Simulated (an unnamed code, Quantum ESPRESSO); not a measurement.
## CsH: heat capacity C_V against temperature, fitted and tested on a withheld row

The database entry behind the starting cell differs from later determinations by our own check (0.1 to 0.3 % short, probably kX units), so it need not match the best structure at ambient conditions.

System: CsH, 1 Cs and 1 H in the cell, space group Fm-3m. Cell as run: a = 4.309, b = 4.309, c = 4.309 Å, angles 60.0, 60.0, 60.0°, 2 atoms.

Method: DFT LDA, scalar-relativistic, plane waves, PseudoDojo norm-conserving pseudopotentials (Quantum ESPRESSO 7.5). Settings shared by all rows: cutoff 74 Ry, 6×6×6 k-mesh, fixed occupations, 2×2×2 q-mesh, acoustic sum rule “crystal”, DOS mesh 13×13×13. These are harmonic frequencies at zero temperature: anharmonic shifts and linewidths and thermal expansion are left out. Spin-orbit coupling is left out, which can matter for the heavy elements here. The q mesh stands for a supercell only 8.6 Å across, so branches between the solved wavevectors are rough. The cutoff lies under the value recommended for these files.

Harmonic thermodynamic functions per atom, summed over the density of states scaled to three modes an atom; melting is ignored.

The table, with one value held back:

```tsv
temperature (K)	heat capacity C_V (J/mol-atom/K)
0	0.00
50	10.91
100	12.34
200	16.08
300	19.41
400	21.35
500	?
600	23.16
700	23.60
800	23.90
900	24.11
1000	24.26
```

What heat capacity C_V should the row at temperature = 500 K hold? Fit a suitable law to the other rows.

**Law.** At high temperature the harmonic heat capacity approaches 3R as C_V = 3R (1 − Θ²/20T² + b/T⁴), a parabola in 1/T², with Θ the second-moment Debye temperature. Only rows above 0.85 × 3R are used. In symbols, C_V = c0 + c1 w + c2 w², w = 10⁴/T², with heat capacity C_V in J/mol-atom/K.

**Fit.** Least squares on 6 rows gives c0 = 24.9326, c1 = -69.0481 and c2 = 187.639.

```tsv
temperature (K)	w	computed	fit	computed − fit
400	0.0625	21.35	21.350	0.000
600	0.027778	23.16	23.159	0.001
700	0.020408	23.60	23.602	-0.002
800	0.015625	23.90	23.900	0.000
900	0.012346	24.11	24.109	0.001
1000	0.01	24.26	24.261	-0.001
```

The intercept, 24.93, stands against 3R = 24.94 J/(mol K). From the linear term, Θ = √(−20 × 10⁴ c1 / c0) = 744 K.

**Prediction.** At temperature = 500 K, w = 0.04, so the law predicts 22.471 J/mol-atom/K. The computed value is 22.48 J/mol-atom/K, 0.009 above the prediction (under 0.1 % of it). The row lies between fitted rows, so this is an interpolation.

Measured cost of this study's runs, whether or not they are used above (LDA, CsH, 2 atoms, k-mesh 6×6×6, cutoff 74 Ry), on shared hosts:

| program | run | q-mesh | hardware | wall time |
| --- | --- | --- | --- | --- |
| Quantum ESPRESSO's pw.x | SCF | – | 2 MPI ranks of Intel Xeon 6975P-C (Granite Rapids) | 3.7 s |
| Quantum ESPRESSO's ph.x | phonons by linear response | 2×2×2 | 2 MPI ranks of Intel Xeon 6975P-C (Granite Rapids) | 2.4 min |
| Quantum ESPRESSO's matdyn.x | phonon density of states | 2×2×2 | 1 thread of Intel Xeon 6975P-C (Granite Rapids) | 3.8 s |

Each time is that of one step. Some steps read the files of earlier runs, which need not all be listed here.

[Host names and launcher messages were left out of these logs when they were recorded.]

[Logs are printed without paths, hosts, clocks, repeated set-up lines and the standing remarks that a program may print on its own settings, such as how far it seeks lower states.]

[Hosts, paths, dates, database ids (printed as entryN), source tags and the programs' standing remarks are cut or masked in the printed files.]
